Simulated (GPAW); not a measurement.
**O K-edge XANES of ScHO2 (R-3m)**

What does one-electron theory with a core hole give for the O K edge of ScHO2 (R-3m)?

Calculated with GPAW 26.7.0; X-ray absorption from dipole matrix elements to empty bands, plane-wave PAW LDA.

Report form: the programs' logs are mostly left out.

### Step 1. The structure

It takes space group R-3m (No. 166, trigonal). The conventional cell has a = 3.233 Å, b = 3.233 Å, c = 13.593 Å, α = 90.00°, β = 90.00°, γ = 120.00°. Nearest to Sc lie 6 O at 2.14 Å. O has 1 H at 1.22 Å and 3 Sc at 2.14 Å nearest. H has 2 O at 1.22 Å nearest. Farther neighbours and most contacts between anions are not listed.

### Step 2. Ground state of the crystal

A plain self-consistent run shows whether there is a gap, which decides the set-up of the core-hole run.

The input, scf.py:

```python
import numpy as np
from ase import Atoms
from ase.parallel import parprint, paropen
from gpaw import GPAW, PW, FermiDirac, Mixer, MixerDif, setup_paths
from gpaw.test import gen
setup_paths.insert(0, '.')
gen('O', name='nch1s', xcname='LDA', corehole=(1, 0, 0), write_xml=True)
from gpaw.mpi import world
world.barrier()

atoms = Atoms('ScO2H',
    cell=[[1.61658904, 0.93333812, 4.53092416],
     [-1.61658904, 0.93333812, 4.53092416],
     [0, -1.86667624, 4.53092416]],
    scaled_positions=[[0, 0, 0],
     [0.410299, 0.410299, 0.410299],
     [0.589701, 0.589701, 0.589701],
     [0.5, 0.5, 0.5]],
    pbc=True)
atoms.calc = calc = GPAW(legacy_gpaw=True, mode=PW(500), xc='LDA', setups={1: 'nch1s'},
    kpts={'size': (9, 9, 9), 'gamma': True}, occupations=FermiDirac(0.05),
    charge=0, mixer=Mixer(0.1, 5, 50), maxiter=150,
    convergence={'density': 0.0001}, txt='scf.txt')
energy = atoms.get_potential_energy() + calc.get_reference_energy()
ef = calc.get_fermi_level()
out = dict(energy=energy, fermi=ef, forces=atoms.get_forces().tolist())
parprint(f'all-electron energy {energy:.4f} eV, Fermi level {ef:.4f} eV')
ev = np.array([[calc.get_eigenvalues(k, s) for k in range(len(calc.get_ibz_k_points()))] for s in range(calc.get_number_of_spins())])
out['homo'], out['lumo'], out['counts'] = ev[ev < ef].max(), ev[ev > ef].min(), sorted(set((ev < ef).sum((0, 2)).tolist()))
out['filled'] = (ev[:, 0] < ef).sum(1).tolist()
import json
with paropen('out.json', 'w') as f:
    json.dump(out, f)
```

Started as:

```console
$ OMP_NUM_THREADS=1 mpirun -n 4 gpaw python scf.py
```

Wall time 2.1 min (4 MPI ranks of Intel Xeon Platinum 8259CL at 2.50GHz (Skylake/Cascade Lake), shared host); peak memory 0.23 GiB; 8.3 min of CPU time.

The mesh shows a gap of 3.87 eV, so the hole is first treated in a charged cell, without the excited electron.

### Step 3. Spectrum without a core hole, O atom 2

Without a hole the spectrum is the empty density of states of the right symmetry on the absorber, weighted by matrix elements. It needs only the small cell and serves as the baseline. The data set with a hole of occupation 0 only carries the core orbital.

The absorber has 1 H at 1.22 Å and 3 Sc at 2.14 Å (distorted tetrahedral, site symmetry 3m).

The input, xas.py:

```python
import numpy as np
from ase import Atoms
from ase.parallel import parprint, paropen
from gpaw import GPAW, PW, FermiDirac, Mixer, MixerDif, setup_paths
from gpaw.test import gen
setup_paths.insert(0, '.')
gen('O', name='nch1s', xcname='LDA', corehole=(1, 0, 0), write_xml=True)
from gpaw.mpi import world
world.barrier()

atoms = Atoms('ScO2H',
    cell=[[1.61658904, 0.93333812, 4.53092416],
     [-1.61658904, 0.93333812, 4.53092416],
     [0, -1.86667624, 4.53092416]],
    scaled_positions=[[0, 0, 0],
     [0.410299, 0.410299, 0.410299],
     [0.589701, 0.589701, 0.589701],
     [0.5, 0.5, 0.5]],
    pbc=True)
atoms.calc = calc = GPAW(legacy_gpaw=True, mode=PW(500), xc='LDA', setups={1: 'nch1s'},
    kpts={'size': (9, 9, 9), 'gamma': True}, occupations=FermiDirac(0.02),
    charge=0, mixer=Mixer(0.1, 5, 50), maxiter=150,
    convergence={'density': 0.0001}, txt='scf.txt')
energy = atoms.get_potential_energy() + calc.get_reference_energy()
ef = calc.get_fermi_level()
out = dict(energy=energy, fermi=ef, forces=atoms.get_forces().tolist())
parprint(f'all-electron energy {energy:.4f} eV, Fermi level {ef:.4f} eV')
ev = np.array([[calc.get_eigenvalues(k, s) for k in range(len(calc.get_ibz_k_points()))] for s in range(calc.get_number_of_spins())])
out['homo'], out['lumo'], out['counts'] = ev[ev < ef].max(), ev[ev > ef].min(), sorted(set((ev < ef).sum((0, 2)).tolist()))
out['filled'] = (ev[:, 0] < ef).sum(1).tolist()

from ase.units import Ha
from gpaw.xas import dipole_matrix_elements
nb = int(calc.get_number_of_electrons() / 2) + 33
top = nb
nscf = calc.fixed_density(kpts={'size': (7, 7, 7), 'gamma': True},
    convergence={'eigenstates': 1.0}, txt='nscf.txt')
nscf.diagonalize_full_hamiltonian(nbands=nb)
cell = atoms.cell.array
ops = [cell.T @ U.T @ np.linalg.inv(cell.T) for U in nscf.wfs.kd.symmetry.op_scc]
filled = [12]  # bands filled in the ground state, by spin
E = np.arange(-25, 34, 0.1)
fwhm = np.interp(E, [4, 25], [0.9, 3.5])
Y, X, zero, highest = 0, 0, 1e9, 1e9
for spin in range(nscf.get_number_of_spins()):
    wfs = nscf.wfs
    A = dipole_matrix_elements(wfs.setups[1])
    eps = np.zeros((wfs.kd.nibzkpts, nb))
    d = np.zeros((3, A.shape[1], wfs.kd.nibzkpts, nb), complex)
    for kpt in wfs.kpt_u:
        if kpt.s == spin and 1 in kpt.P_ani:
            eps[kpt.k] = kpt.eps_n * Ha
            d[:, :, kpt.k] = (kpt.weight * wfs.nspins / 2) ** 0.5 * np.inner(A, kpt.P_ani[1])
    world.sum(eps)
    world.sum(d)
    T = np.einsum('amkn,bmkn->abkn', d, d.conj()).real
    T = sum(np.einsum('ai,ijkn,bj->abkn', R, T, R) for R in ops) / len(ops)
    empty = np.ones_like(eps, bool) & (np.arange(nb) >= filled[spin])
    zero, highest = min(zero, eps[empty].min()), min(highest, eps[:, top - 1].min())
    lines = [(eps, T, empty)] if spin == 0 else lines + [(eps, T, empty)]
for eps, T, empty in lines:
    f = np.einsum('aakn->akn', T).reshape(3, -1)
    x = eps.ravel() - zero
    w = np.interp(x, E, fwhm) / 2.35482
    g = np.exp(-0.5 * ((E[:, None] - x) / w) ** 2) / (w * (2 * np.pi) ** 0.5)
    Y = Y + (f * empty.ravel()) @ g.T
    X = X + (f * ~empty.ravel()) @ g.T
out.update(E=E.round(2).tolist(), xas=Y.tolist(), xes=X.tolist(), zero=zero, valid=highest - zero, nk=len(eps), nb=nb)
for i in range(0, len(E), 10):
    parprint(f'{E[i]:7.2f}', *(f'{v:10.3e}' for v in Y[:, i]))
import json
with paropen('out.json', 'w') as f:
    json.dump(out, f)
```

Started as:

```console
$ OMP_NUM_THREADS=1 mpirun -n 4 gpaw python xas.py
```

Wall time 3.2 min (4 MPI ranks); peak memory 0.4 GiB.

The O K spectrum, O atom 2, no core hole (energy from the lowest empty level; intensity scaled to a mean of 1 over the first 20 eV; polarised curves are means over the symmetry-equivalent atoms):

| E (eV) | isotropic | ε ⊥ c | ε ∥ c |
| --- | --- | --- | --- |
| -2.0 | 0.00 | 0.00 | 0.00 |
| -1.5 | 0.00 | 0.00 | 0.00 |
| -1.0 | 0.00 | 0.00 | 0.00 |
| -0.5 | 0.04 | 0.04 | 0.06 |
| 0.0 | 0.32 | 0.25 | 0.45 |
| 0.5 | 0.80 | 0.68 | 1.04 |
| 1.0 | 1.20 | 1.19 | 1.21 |
| 1.5 | 1.36 | 1.48 | 1.12 |
| 2.0 | 0.69 | 0.78 | 0.51 |
| 2.5 | 0.33 | 0.35 | 0.27 |
| 3.0 | 0.85 | 0.94 | 0.68 |
| 3.5 | 2.07 | 2.44 | 1.32 |
| 4.0 | 1.73 | 2.15 | 0.89 |
| 4.5 | 0.74 | 0.88 | 0.47 |
| 5.0 | 0.68 | 0.74 | 0.56 |
| 5.5 | 0.99 | 1.13 | 0.72 |
| 6.0 | 1.12 | 1.35 | 0.66 |
| 6.5 | 0.99 | 1.24 | 0.47 |
| 7.0 | 0.94 | 1.20 | 0.43 |
| 7.5 | 0.94 | 1.18 | 0.47 |
| 8.0 | 0.87 | 1.04 | 0.54 |
| 8.5 | 0.85 | 0.89 | 0.77 |
| 9.0 | 0.96 | 0.82 | 1.23 |
| 9.5 | 1.18 | 0.83 | 1.88 |
| 10.0 | 1.44 | 0.83 | 2.67 |
| 10.5 | 1.70 | 0.86 | 3.39 |
| 11.0 | 1.89 | 0.97 | 3.72 |
| 11.5 | 1.93 | 1.11 | 3.58 |
| 12.0 | 1.81 | 1.16 | 3.11 |
| 12.5 | 1.53 | 1.06 | 2.46 |
| 13.0 | 1.18 | 0.88 | 1.80 |
| 13.5 | 0.93 | 0.75 | 1.29 |
| 14.0 | 0.82 | 0.72 | 1.00 |
| 14.5 | 0.80 | 0.77 | 0.87 |
| 15.0 | 0.82 | 0.83 | 0.80 |
| 15.5 | 0.83 | 0.87 | 0.75 |
| 16.0 | 0.80 | 0.85 | 0.71 |
| 16.5 | 0.72 | 0.75 | 0.67 |
| 17.0 | 0.61 | 0.60 | 0.64 |
| 17.5 | 0.51 | 0.46 | 0.60 |
| 18.0 | 0.45 | 0.39 | 0.56 |
| 18.5 | 0.43 | 0.39 | 0.52 |
| 19.0 | 0.45 | 0.44 | 0.48 |
| 19.5 | 0.49 | 0.51 | 0.46 |
| 20.0 | 0.53 | 0.57 | 0.45 |
| 20.5 | 0.55 | 0.60 | 0.45 |
| 21.0 | 0.56 | 0.61 | 0.46 |
| 21.5 | 0.55 | 0.60 | 0.46 |
| 22.0 | 0.54 | 0.58 | 0.45 |
| 22.5 | 0.52 | 0.57 | 0.44 |
| 23.0 | 0.51 | 0.56 | 0.42 |
| 23.5 | 0.51 | 0.57 | 0.39 |
| 24.0 | 0.51 | 0.58 | 0.37 |
| 24.5 | 0.52 | 0.60 | 0.36 |
| 25.0 | 0.53 | 0.62 | 0.35 |
| 25.5 | 0.56 | 0.67 | 0.35 |
| 26.0 | 0.61 | 0.73 | 0.36 |
| 26.5 | 0.66 | 0.80 | 0.37 |
| 27.0 | 0.72 | 0.89 | 0.38 |
| 27.5 | 0.78 | 0.97 | 0.39 |
| 28.0 | 0.83 | 1.05 | 0.40 |
| 28.5 | 0.88 | 1.11 | 0.41 |
| 29.0 | 0.90 | 1.13 | 0.43 |
| 29.5 | 0.90 | 1.11 | 0.47 |
| 30.0 | 0.88 | 1.06 | 0.52 |
| 30.5 | 0.85 | 0.99 | 0.58 |
| 31.0 | 0.82 | 0.90 | 0.64 |
| 31.5 | 0.78 | 0.82 | 0.71 |
| 32.0 | 0.75 | 0.75 | 0.75 |

Main maxima below 24 eV (height): 1.4 eV (1.39), 3.7 eV (2.21), 5.9 eV (1.13), 11.4 eV (1.94) and 20.9 eV (0.56). A K edge sees empty p states; the first features are O p mixed into the empty d states of the Sc neighbours, and the broad ones above probably into the cations' higher empty bands.

The same matrix elements for filled bands give the O K emission of O atom 2 (ground-state approximation; energy from the lowest empty level, largest value 1):

| E (eV) | emission |
| --- | --- |
| -24.00 | 0.00 |
| -23.25 | 0.00 |
| -22.50 | 0.00 |
| -21.75 | 0.00 |
| -21.00 | 0.00 |
| -20.25 | 0.00 |
| -19.50 | 0.00 |
| -18.75 | 0.00 |
| -18.00 | 0.00 |
| -17.25 | 0.00 |
| -16.50 | 0.00 |
| -15.75 | 0.00 |
| -15.00 | 0.00 |
| -14.25 | 0.00 |
| -13.50 | 0.00 |
| -12.75 | 0.00 |
| -12.00 | 0.00 |
| -11.25 | 0.00 |
| -10.50 | 0.01 |
| -9.75 | 0.16 |
| -9.00 | 0.29 |
| -8.25 | 0.03 |
| -7.50 | 0.09 |
| -6.75 | 0.50 |
| -6.00 | 0.88 |
| -5.25 | 0.94 |
| -4.50 | 0.78 |
| -3.75 | 0.16 |
| -3.00 | 0.00 |
| -2.25 | 0.00 |
| -1.50 | 0.00 |
| -0.75 | 0.00 |
| 0.00 | 0.00 |
| 0.75 | 0.00 |
| 1.50 | 0.00 |
| 2.25 | 0.00 |
| 3.00 | 0.00 |

Emission maxima: -9.2 eV (0.32) and -5.0 eV (1.00).

### Step 4. Supercell without a hole, the energy reference

The photon energy needs a difference of total energies, so the cell and mesh of the coming hole run are first run without a hole.

scf.py, as its differences from that of step 2:

```diff
@@ -10,13 +10,37 @@
 
-atoms = Atoms('ScO2H',
-    cell=[[1.61658904, 0.93333812, 4.53092416],
-     [-1.61658904, 0.93333812, 4.53092416],
-     [0, -1.86667624, 4.53092416]],
+atoms = Atoms('Sc7O14H7',
+    cell=[[-3.23317809, -3.73335248, -4.53092416],
+     [-4.84976713, 0.93333812, 4.53092416],
+     [-1.61658904, 4.6666906, -4.53092416]],
     scaled_positions=[[0, 0, 0],
-     [0.410299, 0.410299, 0.410299],
-     [0.589701, 0.589701, 0.589701],
-     [0.5, 0.5, 0.5]],
+     [0.28571429, 0.42857143, 0.14285714],
+     [0.85714286, 0.28571429, 0.42857143],
+     [0.42857143, 0.14285714, 0.71428571],
+     [0.57142857, 0.85714286, 0.28571429],
+     [0.14285714, 0.71428571, 0.57142857],
+     [0.71428571, 0.57142857, 0.85714286],
+     [0.589701, 0.410299, 0.589701],
+     [0.87541529, 0.83887043, 0.73255814],
+     [0.44684386, 0.69601329, 0.01827243],
+     [0.01827243, 0.55315614, 0.30398671],
+     [0.16112957, 0.26744186, 0.87541529],
+     [0.73255814, 0.12458471, 0.16112957],
+     [0.30398671, 0.98172757, 0.44684386],
+     [0.410299, 0.589701, 0.410299],
+     [0.69601329, 0.01827243, 0.55315614],
+     [0.26744186, 0.87541529, 0.83887043],
+     [0.83887043, 0.73255814, 0.12458471],
+     [0.98172757, 0.44684386, 0.69601329],
+     [0.55315614, 0.30398671, 0.98172757],
+     [0.12458471, 0.16112957, 0.26744186],
+     [0.5, 0.5, 0.5],
+     [0.78571429, 0.92857143, 0.64285714],
+     [0.35714286, 0.78571429, 0.92857143],
+     [0.92857143, 0.64285714, 0.21428571],
+     [0.07142857, 0.35714286, 0.78571429],
+     [0.64285714, 0.21428571, 0.07142857],
+     [0.21428571, 0.07142857, 0.35714286]],
     pbc=True)
-atoms.calc = calc = GPAW(legacy_gpaw=True, mode=PW(500), xc='LDA', setups={1: 'nch1s'},
-    kpts={'size': (9, 9, 9), 'gamma': True}, occupations=FermiDirac(0.05),
+atoms.calc = calc = GPAW(legacy_gpaw=True, mode=PW(500), xc='LDA', setups={7: 'nch1s'},
+    kpts={'size': (3, 3, 3), 'gamma': True}, occupations=FermiDirac(0.02),
     charge=0, mixer=Mixer(0.1, 5, 50), maxiter=150,
```

Started as:

```console
$ OMP_NUM_THREADS=1 mpirun -n 4 gpaw python scf.py
```

It took 5.2 min on 4 MPI ranks; peak memory 0.45 GiB; 21 min of CPU time.

Reference energy: -173880.249 eV with the cores included.

### Step 5. Spectrum with FCH, O atom 2

The holes are 6.7 Å apart. In GPAW the data set carries the hole's charge, so charge=0 means a charged cell and charge=-1 a neutral one. The excited electron is left out and a uniform background balances the charge. After the field has converged, empty bands are computed with the density fixed and the dipole matrix elements are summed.

The input, xas.py:

```python
import numpy as np
from ase import Atoms
from ase.parallel import parprint, paropen
from gpaw import GPAW, PW, FermiDirac, Mixer, MixerDif, setup_paths
from gpaw.test import gen
setup_paths.insert(0, '.')
gen('O', name='fch1s', xcname='LDA', corehole=(1, 0, 1), write_xml=True)
from gpaw.mpi import world
world.barrier()

atoms = Atoms('Sc7O14H7',
    cell=[[-3.23317809, -3.73335248, -4.53092416],
     [-4.84976713, 0.93333812, 4.53092416],
     [-1.61658904, 4.6666906, -4.53092416]],
    scaled_positions=[[0, 0, 0],
     [0.28571429, 0.42857143, 0.14285714],
     [0.85714286, 0.28571429, 0.42857143],
     [0.42857143, 0.14285714, 0.71428571],
     [0.57142857, 0.85714286, 0.28571429],
     [0.14285714, 0.71428571, 0.57142857],
     [0.71428571, 0.57142857, 0.85714286],
     [0.589701, 0.410299, 0.589701],
     [0.87541529, 0.83887043, 0.73255814],
     [0.44684386, 0.69601329, 0.01827243],
     [0.01827243, 0.55315614, 0.30398671],
     [0.16112957, 0.26744186, 0.87541529],
     [0.73255814, 0.12458471, 0.16112957],
     [0.30398671, 0.98172757, 0.44684386],
     [0.410299, 0.589701, 0.410299],
     [0.69601329, 0.01827243, 0.55315614],
     [0.26744186, 0.87541529, 0.83887043],
     [0.83887043, 0.73255814, 0.12458471],
     [0.98172757, 0.44684386, 0.69601329],
     [0.55315614, 0.30398671, 0.98172757],
     [0.12458471, 0.16112957, 0.26744186],
     [0.5, 0.5, 0.5],
     [0.78571429, 0.92857143, 0.64285714],
     [0.35714286, 0.78571429, 0.92857143],
     [0.92857143, 0.64285714, 0.21428571],
     [0.07142857, 0.35714286, 0.78571429],
     [0.64285714, 0.21428571, 0.07142857],
     [0.21428571, 0.07142857, 0.35714286]],
    pbc=True)
atoms.calc = calc = GPAW(legacy_gpaw=True, mode=PW(500), xc='LDA', setups={7: 'fch1s'},
    kpts={'size': (3, 3, 3), 'gamma': True}, occupations=FermiDirac(0.02),
    charge=0, mixer=Mixer(0.1, 5, 50), maxiter=150,
    convergence={'density': 0.0001}, txt='scf.txt')
energy = atoms.get_potential_energy() + calc.get_reference_energy()
ef = calc.get_fermi_level()
out = dict(energy=energy, fermi=ef, forces=atoms.get_forces().tolist())
parprint(f'all-electron energy {energy:.4f} eV, Fermi level {ef:.4f} eV')
ev = np.array([[calc.get_eigenvalues(k, s) for k in range(len(calc.get_ibz_k_points()))] for s in range(calc.get_number_of_spins())])
out['homo'], out['lumo'], out['counts'] = ev[ev < ef].max(), ev[ev > ef].min(), sorted(set((ev < ef).sum((0, 2)).tolist()))
out['filled'] = (ev[:, 0] < ef).sum(1).tolist()

from ase.units import Ha
from gpaw.xas import dipole_matrix_elements
nb = int(calc.get_number_of_electrons() / 2) + 208
top, nb = nb, nb + 8 + nb // 12
nscf = calc.fixed_density(kpts={'size': (3, 3, 3), 'gamma': True}, nbands=nb,
    convergence={'bands': top, 'eigenstates': 1e-5}, maxiter=60, txt='nscf.txt')
cell = atoms.cell.array
ops = [cell.T @ U.T @ np.linalg.inv(cell.T) for U in nscf.wfs.kd.symmetry.op_scc]
filled = [84]  # bands filled in the ground state, by spin
E = np.arange(-6, 34, 0.1)
fwhm = np.interp(E, [4, 25], [0.9, 3.5])
Y, X, zero, highest = 0, 0, 1e9, 1e9
for spin in range(nscf.get_number_of_spins()):
    wfs = nscf.wfs
    A = dipole_matrix_elements(wfs.setups[7])
    eps = np.zeros((wfs.kd.nibzkpts, nb))
    d = np.zeros((3, A.shape[1], wfs.kd.nibzkpts, nb), complex)
    for kpt in wfs.kpt_u:
        if kpt.s == spin and 7 in kpt.P_ani:
            eps[kpt.k] = kpt.eps_n * Ha
            d[:, :, kpt.k] = (kpt.weight * wfs.nspins / 2) ** 0.5 * np.inner(A, kpt.P_ani[7])
    world.sum(eps)
    world.sum(d)
    T = np.einsum('amkn,bmkn->abkn', d, d.conj()).real
    T = sum(np.einsum('ai,ijkn,bj->abkn', R, T, R) for R in ops) / len(ops)
    empty = np.ones_like(eps, bool) & (np.arange(nb) >= filled[spin])
    zero, highest = min(zero, eps[empty].min()), min(highest, eps[:, top - 1].min())
    lines = [(eps, T, empty)] if spin == 0 else lines + [(eps, T, empty)]
for eps, T, empty in lines:
    f = np.einsum('aakn->akn', T).reshape(3, -1)
    x = eps.ravel() - zero
    w = np.interp(x, E, fwhm) / 2.35482
    g = np.exp(-0.5 * ((E[:, None] - x) / w) ** 2) / (w * (2 * np.pi) ** 0.5)
    Y = Y + (f * empty.ravel()) @ g.T
    X = X + (f * ~empty.ravel()) @ g.T
out.update(E=E.round(2).tolist(), xas=Y.tolist(), xes=X.tolist(), zero=zero, valid=highest - zero, nk=len(eps), nb=nb)
for i in range(0, len(E), 10):
    parprint(f'{E[i]:7.2f}', *(f'{v:10.3e}' for v in Y[:, i]))
import json
with paropen('out.json', 'w') as f:
    json.dump(out, f)
```

Started as:

```console
$ OMP_NUM_THREADS=1 mpirun -n 4 gpaw python xas.py
```

Run time: 17 min. Hardware: 4 MPI ranks; peak memory 0.77 GiB; 67 min of CPU time.

The O K spectrum, O atom 2, full core hole (charged cell) (energy from the lowest empty level; intensity scaled to a mean of 1 over the first 20 eV; polarised curves are means over the symmetry-equivalent atoms):

| E (eV) | isotropic | ε ⊥ c | ε ∥ c |
| --- | --- | --- | --- |
| -2.0 | 0.00 | 0.00 | 0.00 |
| -1.5 | 0.00 | 0.00 | 0.00 |
| -1.0 | 0.01 | 0.00 | 0.02 |
| -0.5 | 0.17 | 0.10 | 0.30 |
| 0.0 | 0.85 | 0.65 | 1.23 |
| 0.5 | 1.41 | 1.49 | 1.24 |
| 1.0 | 1.25 | 1.47 | 0.81 |
| 1.5 | 0.75 | 0.76 | 0.74 |
| 2.0 | 0.45 | 0.45 | 0.47 |
| 2.5 | 1.18 | 1.40 | 0.72 |
| 3.0 | 2.22 | 2.60 | 1.46 |
| 3.5 | 1.61 | 1.73 | 1.36 |
| 4.0 | 0.71 | 0.71 | 0.70 |
| 4.5 | 0.61 | 0.57 | 0.70 |
| 5.0 | 0.97 | 0.95 | 1.02 |
| 5.5 | 1.35 | 1.38 | 1.31 |
| 6.0 | 1.30 | 1.37 | 1.17 |
| 6.5 | 1.12 | 1.14 | 1.06 |
| 7.0 | 1.16 | 1.02 | 1.44 |
| 7.5 | 1.44 | 0.96 | 2.42 |
| 8.0 | 1.79 | 0.86 | 3.65 |
| 8.5 | 2.00 | 0.79 | 4.42 |
| 9.0 | 1.87 | 0.79 | 4.03 |
| 9.5 | 1.54 | 0.83 | 2.96 |
| 10.0 | 1.29 | 0.89 | 2.08 |
| 10.5 | 1.17 | 0.98 | 1.55 |
| 11.0 | 1.12 | 1.07 | 1.23 |
| 11.5 | 1.05 | 1.08 | 1.00 |
| 12.0 | 0.92 | 0.97 | 0.81 |
| 12.5 | 0.75 | 0.80 | 0.65 |
| 13.0 | 0.62 | 0.67 | 0.53 |
| 13.5 | 0.58 | 0.64 | 0.47 |
| 14.0 | 0.61 | 0.69 | 0.46 |
| 14.5 | 0.67 | 0.76 | 0.49 |
| 15.0 | 0.72 | 0.82 | 0.53 |
| 15.5 | 0.73 | 0.83 | 0.55 |
| 16.0 | 0.70 | 0.77 | 0.55 |
| 16.5 | 0.61 | 0.66 | 0.53 |
| 17.0 | 0.51 | 0.52 | 0.50 |
| 17.5 | 0.44 | 0.43 | 0.47 |
| 18.0 | 0.42 | 0.41 | 0.45 |
| 18.5 | 0.45 | 0.45 | 0.43 |
| 19.0 | 0.49 | 0.53 | 0.42 |
| 19.5 | 0.55 | 0.62 | 0.41 |
| 20.0 | 0.59 | 0.68 | 0.41 |
| 20.5 | 0.61 | 0.71 | 0.42 |
| 21.0 | 0.62 | 0.71 | 0.43 |
| 21.5 | 0.62 | 0.71 | 0.43 |
| 22.0 | 0.61 | 0.71 | 0.43 |
| 22.5 | 0.62 | 0.72 | 0.42 |
| 23.0 | 0.63 | 0.74 | 0.41 |
| 23.5 | 0.65 | 0.77 | 0.40 |
| 24.0 | 0.68 | 0.82 | 0.40 |
| 24.5 | 0.72 | 0.88 | 0.40 |
| 25.0 | 0.77 | 0.95 | 0.41 |
| 25.5 | 0.83 | 1.03 | 0.43 |
| 26.0 | 0.89 | 1.11 | 0.45 |
| 26.5 | 0.95 | 1.19 | 0.48 |
| 27.0 | 1.00 | 1.25 | 0.50 |
| 27.5 | 1.03 | 1.28 | 0.53 |
| 28.0 | 1.04 | 1.27 | 0.56 |
| 28.5 | 1.02 | 1.24 | 0.59 |
| 29.0 | 0.99 | 1.17 | 0.64 |
| 29.5 | 0.95 | 1.07 | 0.70 |
| 30.0 | 0.91 | 0.97 | 0.78 |
| 30.5 | 0.86 | 0.87 | 0.86 |
| 31.0 | 0.83 | 0.78 | 0.92 |
| 31.5 | 0.79 | 0.70 | 0.97 |
| 32.0 | 0.76 | 0.65 | 0.99 |

Main maxima below 24 eV (height): 0.6 eV (1.42), 3.1 eV (2.23), 5.7 eV (1.38), 8.6 eV (2.01) and 15.4 eV (0.74). 

The hole costs E(hole) − E(ground) = 529.07 eV, and the lowest empty level of the hole cell on the spectrum's mesh lies at 6.63 eV, which puts the zero at 535.70 eV. One term is added: -8.83 eV, since the hole is spin-paired here and a spin-polarised one costs that much less in the free atom (computed apart). The photon energy is then 526.87 eV. The functional and the charged cell's background leave an error in such absolute values: in the free atom LDA prices this hole 4.1 eV below PBE (computed apart), and PBE is itself good to a few eV.

(Continued in part 2 of 2.)

[Logs are printed without paths, hosts, clocks, repeated set-up lines and the standing remarks that a program may print on its own settings, such as how far it seeks lower states.]

[Hosts, paths, dates, database ids (printed as entryN), source tags and the programs' standing remarks are cut or masked in the printed files.]

[Lists of maxima count a maximum above −3 eV only where it reaches 4 % of the highest in the window and stands out from its surroundings by 2 % of it (1.5 % where it reaches 55 %); shoulders and weaker maxima are passed over, and of the rest the first, up to two pre-edge ones and the few strongest are named.]
